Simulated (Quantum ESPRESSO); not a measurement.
# Angle-resolved view of bilayer GeS, part 6 of 10

Wanted: the bands by layer, the work function or ionisation potential, and valence spectra of bilayer GeS.

Quantum ESPRESSO 7.5; DFT, PBEsol, plane waves, ultrasoft GBRV pseudopotentials, scalar-relativistic (the session's first sound run).

So far. Step 2 (The crystal that the slab is cut from: self-consistent …): At this level the gap is 1.05 eV on the k-mesh of the self-consistent run, which can miss the band edges.

**8. Projected DOS and spectra**

projwfc.x splits the states by atom and shell, which the spectra need, since each shell has its own cross section.

projwfc.in

```
&projwfc
  prefix = 'pes'
  outdir = './tmp'
  filpdos = 'pes'
  ngauss = 0
  degauss = 0.00882
  DeltaE = 0.05
  Emin = -28.46
  Emax = 13.54
/
```

On the command line:

```
OMP_NUM_THREADS=1 mpirun -n 4 projwfc.x -in projwfc.in > projwfc.out
```

The program printed:

```text
[banner, memory and clock lines left out]
Program PROJWFC v.7.5 starts

          URL

     ./tmp/pes.save/

     IMPORTANT: XC functional enforced from input :
     Exchange-correlation= PBESOL
                           (   1   4  10   8   0   0   0)
     Any further DFT definition will be discarded
     Please, verify this is what you really want

     negative rho (up, down):  7.408E-05 0.000E+00

     Gaussian broadening (read from input): ngauss,degauss=   0    0.008820

     Calling projwave ....
     one sub-group per band group will be used

     linear algebra parallelized on   4 procs

  Problem Sizes
  natomwfc =           52
  nx       =           26
  nbnd     =           51
  nkstot   =           20
  npwx     =         2654
  nkb      =          144

     Atomic states used for projection
     (read from pseudopotential files):

     state #   1: atom   1 (Ge ), wfc  1 (l=2 m= 1)
     state #   2: atom   1 (Ge ), wfc  1 (l=2 m= 2)
     state #   3: atom   1 (Ge ), wfc  1 (l=2 m= 3)
     state #   4: atom   1 (Ge ), wfc  1 (l=2 m= 4)
     state #   5: atom   1 (Ge ), wfc  1 (l=2 m= 5)
     state #   6: atom   1 (Ge ), wfc  2 (l=0 m= 1)
     state #   7: atom   1 (Ge ), wfc  3 (l=1 m= 1)
     state #   8: atom   1 (Ge ), wfc  3 (l=1 m= 2)
     state #   9: atom   1 (Ge ), wfc  3 (l=1 m= 3)
     state #  10: atom   2 (S  ), wfc  1 (l=0 m= 1)
     state #  11: atom   2 (S  ), wfc  2 (l=1 m= 1)
     state #  12: atom   2 (S  ), wfc  2 (l=1 m= 2)
     state #  13: atom   2 (S  ), wfc  2 (l=1 m= 3)
     state #  14: atom   3 (S  ), wfc  1 (l=0 m= 1)
     state #  15: atom   3 (S  ), wfc  2 (l=1 m= 1)
     state #  16: atom   3 (S  ), wfc  2 (l=1 m= 2)
     state #  17: atom   3 (S  ), wfc  2 (l=1 m= 3)
     state #  18: atom   4 (Ge ), wfc  1 (l=2 m= 1)
     state #  19: atom   4 (Ge ), wfc  1 (l=2 m= 2)
     state #  20: atom   4 (Ge ), wfc  1 (l=2 m= 3)
     state #  21: atom   4 (Ge ), wfc  1 (l=2 m= 4)
     state #  22: atom   4 (Ge ), wfc  1 (l=2 m= 5)
     state #  23: atom   4 (Ge ), wfc  2 (l=0 m= 1)
     state #  24: atom   4 (Ge ), wfc  3 (l=1 m= 1)
[...]
state #  36: atom   6 (S  ), wfc  1 (l=0 m= 1)
     state #  37: atom   6 (S  ), wfc  2 (l=1 m= 1)
     state #  38: atom   6 (S  ), wfc  2 (l=1 m= 2)
     state #  39: atom   6 (S  ), wfc  2 (l=1 m= 3)
     state #  40: atom   7 (S  ), wfc  1 (l=0 m= 1)
     state #  41: atom   7 (S  ), wfc  2 (l=1 m= 1)
     state #  42: atom   7 (S  ), wfc  2 (l=1 m= 2)
     state #  43: atom   7 (S  ), wfc  2 (l=1 m= 3)
[...]
state #  45: atom   8 (Ge ), wfc  1 (l=2 m= 2)
     state #  46: atom   8 (Ge ), wfc  1 (l=2 m= 3)
     state #  47: atom   8 (Ge ), wfc  1 (l=2 m= 4)
     state #  48: atom   8 (Ge ), wfc  1 (l=2 m= 5)
     state #  49: atom   8 (Ge ), wfc  2 (l=0 m= 1)
     state #  50: atom   8 (Ge ), wfc  3 (l=1 m= 1)
     state #  51: atom   8 (Ge ), wfc  3 (l=1 m= 2)
     state #  52: atom   8 (Ge ), wfc  3 (l=1 m= 3)

 k =   0.0000000000  0.0000000000  0.0000000000
==== e(   1) =   -23.64910 eV ====
     psi = 0.242*[#  21]+0.242*[#  30]+0.183*[#  18]+0.183*[#  27]+0.072*[#  20]
          +0.072*[#  29]+0.001*[#   1]+0.001*[#  44]
    |psi|^2 = 1.000
==== e(   2) =   -23.64406 eV ====
     psi = 0.305*[#  21]+0.305*[#  30]+0.113*[#  20]+0.113*[#  29]+0.080*[#  18]
          +0.080*[#  27]
    |psi|^2 = 1.000
==== e(   3) =   -23.64158 eV ====
     psi = 0.437*[#  22]+0.437*[#  31]+0.063*[#  19]+0.063*[#  28]
    |psi|^2 = 1.000
==== e(   4) =   -23.63876 eV ====
     psi = 0.449*[#  22]+0.449*[#  31]+0.051*[#  19]+0.051*[#  28]
    |psi|^2 = 1.000
==== e(   5) =   -23.61340 eV ====
     psi = 0.254*[#  21]+0.254*[#  30]+0.206*[#  18]+0.206*[#  27]+0.036*[#  20]
          +0.036*[#  29]+0.003*[#   1]+0.003*[#  44]
    |psi|^2 = 1.000
==== e(   6) =   -23.61272 eV ====
     psi = 0.449*[#  19]+0.449*[#  28]+0.051*[#  22]+0.051*[#  31]
    |psi|^2 = 1.000
==== e(   7) =   -23.61162 eV ====
     psi = 0.380*[#  18]+0.380*[#  27]+0.114*[#  21]+0.114*[#  30]+0.003*[#   1]
          +0.003*[#  44]
    |psi|^2 = 1.000
==== e(   8) =   -23.58739 eV ====
     psi = 0.379*[#  20]+0.379*[#  29]+0.080*[#  21]+0.080*[#  30]+0.036*[#  18]
          +0.036*[#  27]+0.003*[#   3]+0.003*[#  46]+0.001*[#   1]+0.001*[#  44]

    |psi|^2 = 1.000
==== e(   9) =   -23.58643 eV ====
     psi = 0.436*[#  19]+0.436*[#  28]+0.062*[#  22]+0.062*[#  31]+0.001*[#   2]
          +0.001*[#  45]
    |psi|^2 = 1.000
==== e(  10) =   -23.58640 eV ====
     psi = 0.386*[#  20]+0.386*[#  29]+0.108*[#  18]+0.108*[#  27]+0.003*[#  21]
          +0.003*[#  30]+0.002*[#   3]+0.002*[#  46]
    |psi|^2 = 1.000
==== e(  11) =   -23.56900 eV ====
     psi = 0.250*[#   4]+0.250*[#  47]+0.152*[#   1]+0.152*[#  44]+0.092*[#   3]
          +0.092*[#  46]+0.005*[#  20]+0.005*[#  29]
    |psi|^2 = 1.000
==== e(  12) =   -23.56898 eV ====
     psi = 0.250*[#   4]+0.250*[#  47]+0.151*[#   1]+0.151*[#  44]+0.091*[#   3]
          +0.091*[#  46]+0.005*[#  20]+0.005*[#  29]+0.002*[#  18]+0.002*[#  27]

    |psi|^2 = 1.000
==== e(  13) =   -23.56197 eV ====
     psi = 0.430*[#   5]+0.430*[#  48]+0.069*[#   2]+0.069*[#  45]
    |psi|^2 = 1.000
==== e(  14) =   -23.56194 eV ====
     psi = 0.430*[#   5]+0.430*[#  48]+0.068*[#   2]+0.068*[#  45]
    |psi|^2 = 1.000
==== e(  15) =   -23.53533 eV ====
     psi = 0.278*[#   1]+0.278*[#  44]+0.214*[#   4]+0.214*[#  47]+0.006*[#   3]
          +0.006*[#  46]+0.001*[#  18]+0.001*[#  27]
    |psi|^2 = 1.000
==== e(  16) =   -23.53531 eV ====
     psi = 0.278*[#   1]+0.278*[#  44]+0.214*[#   4]+0.214*[#  47]+0.006*[#   3]
          +0.006*[#  46]+0.001*[#  18]+0.001*[#  27]
    |psi|^2 = 1.000
[...]
psi = 0.430*[#   2]+0.430*[#  45]+0.069*[#   5]+0.069*[#  48]
[...]
psi = 0.430*[#   2]+0.430*[#  45]+0.069*[#   5]+0.069*[#  48]
[...]
psi = 0.399*[#   3]+0.399*[#  46]+0.065*[#   1]+0.065*[#  44]+0.035*[#   4]
          +0.035*[#  47]
[...]
psi = 0.399*[#   3]+0.399*[#  46]+0.065*[#   1]+0.065*[#  44]+0.035*[#   4]
          +0.035*[#  47]
[...]
psi = 0.201*[#  14]+0.201*[#  36]+0.111*[#  10]+0.111*[#  40]+0.095*[#  23]
          +0.095*[#  32]+0.058*[#   6]+0.058*[#  49]+0.023*[#   7]+0.023*[#  50]
          +0.004*[#  11]+0.004*[#  41]+0.003*[#  26]+0.003*[#  35]+0.001*[#  24]
          +0.001*[#  33]
[...]
psi = 0.160*[#  10]+0.160*[#  40]+0.138*[#  14]+0.138*[#  36]+0.070*[#   6]
          +0.070*[#  49]+0.053*[#  24]+0.053*[#  33]+0.046*[#  23]+0.046*[#  32]
          +0.017*[#   7]+0.017*[#  50]+0.009*[#  15]+0.009*[#  37]+0.002*[#   9]
[...]
+0.073*[#  29]
[...]
+0.083*[#  27]
[...]
psi = 0.437*[#  22]+0.437*[#  31]+0.062*[#  19]+0.062*[#  28]
[...]
psi = 0.450*[#  22]+0.450*[#  31]+0.049*[#  19]+0.049*[#  28]
[...]
psi = 0.450*[#  19]+0.450*[#  28]+0.049*[#  22]+0.049*[#  31]
[...]
psi = 0.431*[#   5]+0.431*[#  48]+0.068*[#   2]+0.068*[#  45]
[...]
+0.002*[#  28]
[...]
psi = 0.431*[#   2]+0.431*[#  45]+0.068*[#   5]+0.068*[#  48]
[...]
psi = 0.431*[#   2]+0.431*[#  45]+0.068*[#   5]+0.068*[#  48]
[...]
+0.035*[#  47]
[...]
+0.035*[#  47]
[...]
+0.001*[#  24]+0.001*[#  33]
[...]
+0.002*[#  11]+0.002*[#  41]+0.002*[#  17]+0.002*[#  39]
[...]
+0.001*[#  17]+0.001*[#  39]
[...]
+0.001*[#  33]+0.001*[#  41]
[...]
+0.003*[#   7]+0.003*[#   9]+0.003*[#  50]+0.003*[#  52]
[...]
+0.003*[#   9]+0.003*[#  52]
[...]
+0.008*[#  24]+0.008*[#  33]+0.006*[#   7]+0.006*[#  50]
[...]
+0.013*[#   9]+0.013*[#  52]+0.002*[#  26]+0.002*[#  35]
[...]
+0.008*[#  26]+0.008*[#  35]+0.004*[#   9]+0.004*[#  52]
[...]
+0.010*[#  24]+0.010*[#  33]+0.002*[#  10]+0.002*[#  40]
[...]
+0.003*[#  24]+0.003*[#  33]+0.002*[#  23]+0.002*[#  32]
[...]
+0.002*[#  11]+0.002*[#  41]
[...]
+0.006*[#  10]+0.006*[#  40]
[...]
+0.011*[#  23]+0.011*[#  32]+0.002*[#  14]+0.002*[#  36]
[...]
+0.003*[#  10]+0.003*[#  40]+0.002*[#  14]+0.002*[#  36]
[...]
+0.004*[#  26]+0.004*[#  35]+0.001*[#  10]+0.001*[#  40]
[...]
+0.007*[#   6]+0.007*[#  49]+0.002*[#  13]+0.002*[#  43]
[...]
+0.002*[#  11]+0.002*[#  41]
[...]
+0.001*[#  23]+0.001*[#  32]
[...]
+0.001*[#  39]
[...]
k =   0.0000000000  0.2827014951  0.0000000000
[...]
+0.075*[#  29]
[...]
+0.089*[#  27]
[...]
psi = 0.438*[#  22]+0.438*[#  31]+0.062*[#  19]+0.062*[#  28]
[...]
psi = 0.453*[#  22]+0.453*[#  31]+0.046*[#  19]+0.046*[#  28]
[...]
psi = 0.433*[#   2]+0.433*[#  45]+0.067*[#   5]+0.067*[#  48]
[...]
psi = 0.433*[#   2]+0.433*[#  45]+0.067*[#   5]+0.067*[#  48]
[...]
+0.002*[#  24]+0.002*[#  33]
[...]
k =   0.0000000000 -0.4240522426  0.0000000000
[...]
psi = 0.438*[#  22]+0.438*[#  31]+0.062*[#  19]+0.062*[#  28]
[...]
psi = 0.455*[#  22]+0.455*[#  31]+0.045*[#  19]+0.045*[#  28]
[...]
psi = 0.372*[#  18]+0.372*[#  27]+0.127*[#  21]+0.127*[#  30]
[...]
psi = 0.433*[#   2]+0.433*[#  45]+0.066*[#   5]+0.066*[#  48]
[...]
psi = 0.433*[#   2]+0.433*[#  45]+0.066*[#   5]+0.066*[#  48]
[...]
k =   0.1250000000  0.0000000000  0.0000000000
[...]
psi = 0.433*[#   2]+0.433*[#  45]+0.066*[#   5]+0.066*[#  48]
[...]
psi = 0.432*[#   2]+0.432*[#  45]+0.066*[#   5]+0.066*[#  48]
[...]
k =   0.1250000000  0.1413507475  0.0000000000
[...]
psi = 0.433*[#   2]+0.433*[#  45]+0.065*[#   5]+0.065*[#  48]
[...]
psi = 0.433*[#   2]+0.433*[#  45]+0.065*[#   5]+0.065*[#  48]
[...]
+0.002*[#   7]+0.002*[#  50]+0.001*[#  14]+0.001*[#  36]

[... cut ...]
.002*[#  19]+0.002*[#  28]+0.002*[#   5]+0.002*[#  48]
[...]
+0.002*[#  20]+0.002*[#  29]
[...]
+0.003*[#   5]+0.003*[#  48]
[...]
+0.002*[#   3]+0.002*[#  46]+0.001*[#   1]+0.001*[#  44]
[...]
+0.005*[#   2]+0.005*[#  45]+0.002*[#  22]+0.002*[#  31]
[...]
+0.002*[#  44]+0.002*[#  47]
[...]
+0.002*[#   2]+0.002*[#  22]+0.002*[#  31]+0.002*[#  45]
[...]
+0.002*[#  22]+0.002*[#  31]+0.002*[#   2]+0.002*[#  45]
[...]
+0.002*[#  29]
[...]
+0.065*[#  47]
[...]
+0.065*[#  47]
[...]
+0.001*[#  37]
[...]
+0.002*[#  16]+0.002*[#  38]+0.002*[#   8]+0.002*[#  51]
[...]
+0.004*[#  36]+0.003*[#  25]+0.003*[#  34]
[...]
+0.013*[#  51]+0.011*[#  16]+0.011*[#  38]
[...]
+0.001*[#   7]+0.001*[#  50]
[...]
+0.002*[#  25]+0.002*[#  34]+0.001*[#  26]+0.001*[#  35]
[...]
+0.003*[#  40]
[...]
+0.001*[#  52]
[...]
+0.002*[#  35]+0.002*[#   8]+0.002*[#  51]
[...]
+0.001*[#  42]+0.001*[#  13]+0.001*[#  43]
[...]
+0.002*[#  37]+0.001*[#   6]+0.001*[#  49]
[...]
+0.008*[#  38]+0.002*[#  14]+0.002*[#  36]
[...]
+0.002*[#  36]+0.001*[#  23]+0.001*[#  32]
[...]
+0.015*[#  15]+0.015*[#  37]+0.005*[#  12]+0.005*[#  42]
[...]
==== e(  48) =     5.52639 eV ====
     psi = 0.125*[#  25]+0.125*[#  34]+0.077*[#   8]+0.077*[#  51]+0.063*[#   9]
[...]
+0.004*[#  37]+0.001*[#   7]+0.001*[#  50]
    |psi|^2 = 0.880
==== e(  49) =     6.55114 eV ====
     psi = 0.106*[#  26]+0.106*[#  35]+0.050*[#  16]+0.050*[#  38]+0.042*[#   7]
[...]
+0.003*[#  14]+0.003*[#  36]
    |psi|^2 = 0.631
==== e(  50) =     6.87437 eV ====
     psi = 0.114*[#   9]+0.114*[#  52]+0.074*[#  12]+0.074*[#  42]+0.038*[#   8]
[...]
+0.009*[#  37]+0.009*[#  26]+0.009*[#  35]+0.007*[#  16]+0.007*[#  17]
          +0.007*[#  38]+0.007*[#  39]+0.004*[#  24]+0.004*[#  33]+0.004*[#  11]
          +0.004*[#  41]+0.002*[#  25]+0.002*[#  34]+0.002*[#  23]+0.002*[#  32]
          +0.002*[#  14]+0.002*[#  36]
    |psi|^2 = 0.717
==== e(  51) =     7.30573 eV ====
     psi = 0.142*[#  26]+0.142*[#  35]+0.082*[#  16]+0.082*[#  38]+0.037*[#  13]
          +0.037*[#  43]+0.037*[#   8]+0.037*[#  51]+0.021*[#  25]+0.021*[#  34]
          +0.011*[#  17]+0.011*[#  39]+0.008*[#  23]+0.008*[#  32]+0.007*[#  14]
          +0.007*[#  36]+0.004*[#  24]+0.004*[#  33]+0.001*[#   7]+0.001*[#  50]

    |psi|^2 = 0.704

 k =  -0.5000000000  0.0000000000  0.0000000000
==== e(   1) =   -23.64937 eV ====
     psi = 0.455*[#  22]+0.455*[#  31]+0.038*[#  19]+0.038*[#  28]+0.004*[#  18]
          +0.004*[#  27]
    |psi|^2 = 1.000
==== e(   2) =   -23.64937 eV ====
     psi = 0.455*[#  22]+0.455*[#  31]+0.038*[#  19]+0.038*[#  28]+0.004*[#  18]
          +0.004*[#  27]
    |psi|^2 = 1.000
==== e(   3) =   -23.63238 eV ====
     psi = 0.236*[#  21]+0.236*[#  30]+0.148*[#  20]+0.148*[#  29]+0.111*[#  18]
          +0.111*[#  27]+0.002*[#  19]+0.002*[#  28]+0.002*[#   5]+0.002*[#  48]
          +0.001*[#  22]+0.001*[#  31]
    |psi|^2 = 1.000
==== e(   4) =   -23.63238 eV ====
     psi = 0.236*[#  21]+0.236*[#  30]+0.148*[#  20]+0.148*[#  29]+0.111*[#  18]
          +0.111*[#  27]+0.002*[#  19]+0.002*[#  28]+0.002*[#   5]+0.002*[#  48]
          +0.001*[#  22]+0.001*[#  31]
    |psi|^2 = 1
```

Elapsed: 2.8 s, on 4 MPI ranks of Intel Xeon Platinum 8488C (Sapphire Rapids), shared host; 9.8 s of CPU time.

Numbers from this step:

| Property | Result |
| --- | --- |
| gap from the DOS mesh | 1.415 eV |
| share of occupied states in no projected shell | 0.0037 of the occupied states in the window |

The DOS has structure finer than the step of the table below, so its rows give means over 2 eV, whole bins alone (the curve runs from -24.6 to 4.17 eV). Peaks (eV: height): total -24.2: 158; S 3p -3.7: 4.83, -2.6: 4.91, -2.1: 5.07, -1.1: 3.25; Ge 4p -4.7: 1.63, -3.7: 2.21, 2.7: 4.61, 3.7: 5.71; Ge 4s -13.9: 0.502, -8.4: 2.53, -7.8: 3.54, -1.1: 1.19; S 3s -12.4: 5.95.

DOS against E, zero at the valence-band maximum; means over each step; values in states/eV/cell:

```
E (eV)   total    S 3p   Ge 4p   Ge 4s    S 3s    Ge 3d
   -16       0       0       0       0       0        0
   -14    1.67  0.0496   0.290   0.273    1.05  0.00118
   -12    2.33  0.0318   0.342   0.133    1.82  0.00416
   -10  8.1e-4  2.6e-4  6.3e-5  4.4e-4  5.0e-5        0
    -8    3.16   0.998   0.160    1.75   0.241   8.5e-4
    -6    1.12   0.411   0.166   0.370   0.164   3.8e-4
    -4    4.52    2.81    1.37   0.211  0.0916  0.00236
    -2    5.09    3.37    1.16   0.418  0.0745  0.00232
     0    2.11    1.15   0.454   0.446  0.0244   4.5e-4
     2    3.38   0.613    2.10   0.155   0.256   3.9e-4
```

Simulated valence spectra by photon energy, shown to 13 eV, since a deeper line would dwarf them at some energies; the 100 % can be that line's tail at the edge; this run's widths, added to any smearing of the DOS itself: Gaussian 0.3 eV, Lorentzian 0.05 eV plus 0.08 an eV of depth. The intensity by binding energy, zero at the valence-band maximum; values in % of the maximum within 13 eV:

```
binding energy (eV)  21.2 eV  40.8 eV  900 eV  1486.7 eV  5414.7 eV
               -1.0     1.54     1.94    3.55       2.53       1.55
               -0.5     2.64     2.87    4.65       3.50       2.44
                0.0     22.0     19.0    23.5       20.6       20.2
                0.5     68.4     58.7    67.7       61.0       60.0
                1.0     77.8     66.3    76.2       68.8       66.1
                1.5     65.8     50.9    58.2       50.2       42.8
                2.0     89.8     61.0    64.8       50.4       31.1
                2.5     98.8     66.7    70.1       54.0       30.8
                3.0     85.3     59.4    63.3       50.0       30.4
                3.5     85.0     58.9    63.8       50.9       31.2
                4.0     77.1     53.5    59.3       47.8       30.0
                4.5     59.1     43.7    49.8       41.3       28.8
                5.0     38.5     32.8    38.9       33.6       27.2
                5.5     17.0     21.1    26.3       24.0       23.8
                6.0     11.1     21.3    26.9       25.9       29.6
                6.5     11.8     26.2    33.1       32.7       39.5
                7.0     14.4     32.5    41.4       41.8       52.7
                7.5     21.9     49.5    62.6       64.8       85.6
                8.0     23.6     52.0    68.0       70.9       96.0
                8.5     17.0     37.2    51.4       53.0       71.0
                9.0     7.78     19.1    27.7       27.0       33.4
                9.5     3.29     11.3    17.1       15.3       16.2
               10.0     1.87     10.1    15.3       13.1       12.2
               10.5     1.25     11.6    16.6       14.2       12.5
               11.0    0.923     16.3    21.1       18.6       16.5
               11.5        -     28.3    32.4       30.1       28.0
               12.0        -     59.9    61.6       60.2       58.7
               12.5        -     97.7    97.2       97.1       96.8
```

Maxima picked by a test of local sharpness, so broad peaks and shoulders can be missing; peaks within 0.45 eV of a curve's cut are left out. Valence peaks, by row:

```
photon energy (eV)  binding energy (eV)  height (% of the maximum within 13 eV)  main shell  its share (%)
              21.2                7.803                                   24.42        S 3p           89.6
              21.2                3.653                                   86.98        S 3p          76.22
              21.2                2.253                                     100        S 3p           83.9
              21.2                1.053                                   78.55        S 3p          74.44
              40.8                 24.2                                   282.7       Ge 3d          99.79
              40.8                12.65                                     100        S 3s          89.03
              40.8                7.803                                   54.71       Ge 4s             51
              40.8                3.653                                   60.11        S 3p          64.23
              40.8                2.553                                   66.81        S 3p          70.45
              40.8                1.053                                   66.67        S 3p          51.34
               900                 24.2                                    1220       Ge 3d          99.95
               900                12.65                                     100        S 3s          78.52
               900                7.853                                   70.07       Ge 4s          58.98
               900                3.653                                   65.45        S 3p          54.84
               900                2.553                                   70.28        S 3p          62.64
               900                1.053                                   76.47        S 3p          41.36
              1487                 24.2                                   670.6       Ge 3d          99.91
              1487                12.65                                     100        S 3s          81.94
              1487                7.853                                   73.11       Ge 4s          68.82
              1487                3.703                                   52.35        S 3p          43.63
              1487                2.603                                   54.31        S 3p          51.41
              1487                1.003                                   69.09       Ge 4s          40.77
              5415                 24.2                                   102.7       Ge 3d           99.4
              5415                12.65                                     100        S 3s          84.12
              5415                7.853                                   98.66       Ge 4s          85.32
              5415                3.703                                   32.31       Ge 4p          35.34
              5415                2.653                                    31.2       Ge 4s          31.43
              5415                1.003                                   66.35       Ge 4s          71.05
```

The intensity has structure finer than the step of the table below, so its rows give means over 2 eV, whole bins alone (the curve runs from -24.6 to 1.47 eV). Peaks (eV: height): Ge K-beta valence -12.9: 27.8, -3.2: 100.0; Ge K-beta valence, E along x -12.7: 30.7, -3.5: 107; Ge K-beta valence, E along y -13.0: 26.4, -2.9: 102; Ge K-beta valence, E along z -1.2: 114; Ge L3-N1 -7.9: 99.9, -0.8: 55.3.

Shapes are the site's partial DOS without matrix elements, which overweights lines from ligand s bands. Intensity against emission energy less the core level's binding energy, zero at the valence-band maximum; means over each step; 7 of 10 lines; values in % of the unpolarised maximum:

| emission energy less the core level's binding energy (eV) | Ge K-beta valence | Ge K-beta valence, E along x | Ge K-beta valence, E along y | Ge K-beta valence, E along z | Ge L3-N1 | S K-beta | S K-beta, E along x |
| --- | --- | --- | --- | --- | --- | --- | --- |
| -22 | 1.53 | 1.53 | 1.51 | 1.55 | 0.714 | 0.269 | 0.270 |
| -20 | 2.23 | 2.24 | 2.19 | 2.26 | 1.06 | 0.327 | 0.328 |
| -18 | 3.77 | 3.78 | 3.70 | 3.83 | 1.83 | 0.451 | 0.452 |
| -16 | 8.36 | 8.30 | 8.21 | 8.58 | 4.67 | 0.752 | 0.742 |
| -14 | 21.4 | 22.1 | 20.9 | 21.2 | 15.2 | 1.84 | 1.79 |
| -12 | 22.8 | 25.7 | 21.2 | 21.6 | 13.9 | 2.35 | 2.33 |
| -10 | 14.3 | 15.1 | 13.7 | 14.2 | 22.7 | 5.33 | 5.66 |
| -8 | 20.8 | 20.8 | 20.6 | 20.9 | 83.8 | 21.9 | 24.1 |
| -6 | 41.5 | 43.3 | 41.9 | 39.4 | 41.1 | 22.8 | 22.9 |
| -4 | 90.2 | 96.9 | 90.6 | 83.1 | 21.8 | 71.2 | 72.1 |
| -2 | 92.5 | 76.2 | 96.7 | 105 | 32.7 | 87.7 | 87.0 |
| 0 | 50.0 | 26.5 | 51.7 | 71.6 | 31.4 | 36.5 | 26.3 |

(Continued in part 7 of 10.)

[Logs are printed without paths, hosts, clocks, repeated set-up lines and the standing remarks that a program may print on its own settings, such as how far it seeks lower states.]

[Hosts, paths, dates, database ids (printed as entryN), source tags and the programs' standing remarks are cut or masked in the printed files.]

[Maps of the electrostatic potential energy from the unnamed code leave out the sawtooth potential of an applied field or a dipole correction, so their vacuum need not be flat; work functions include it.]
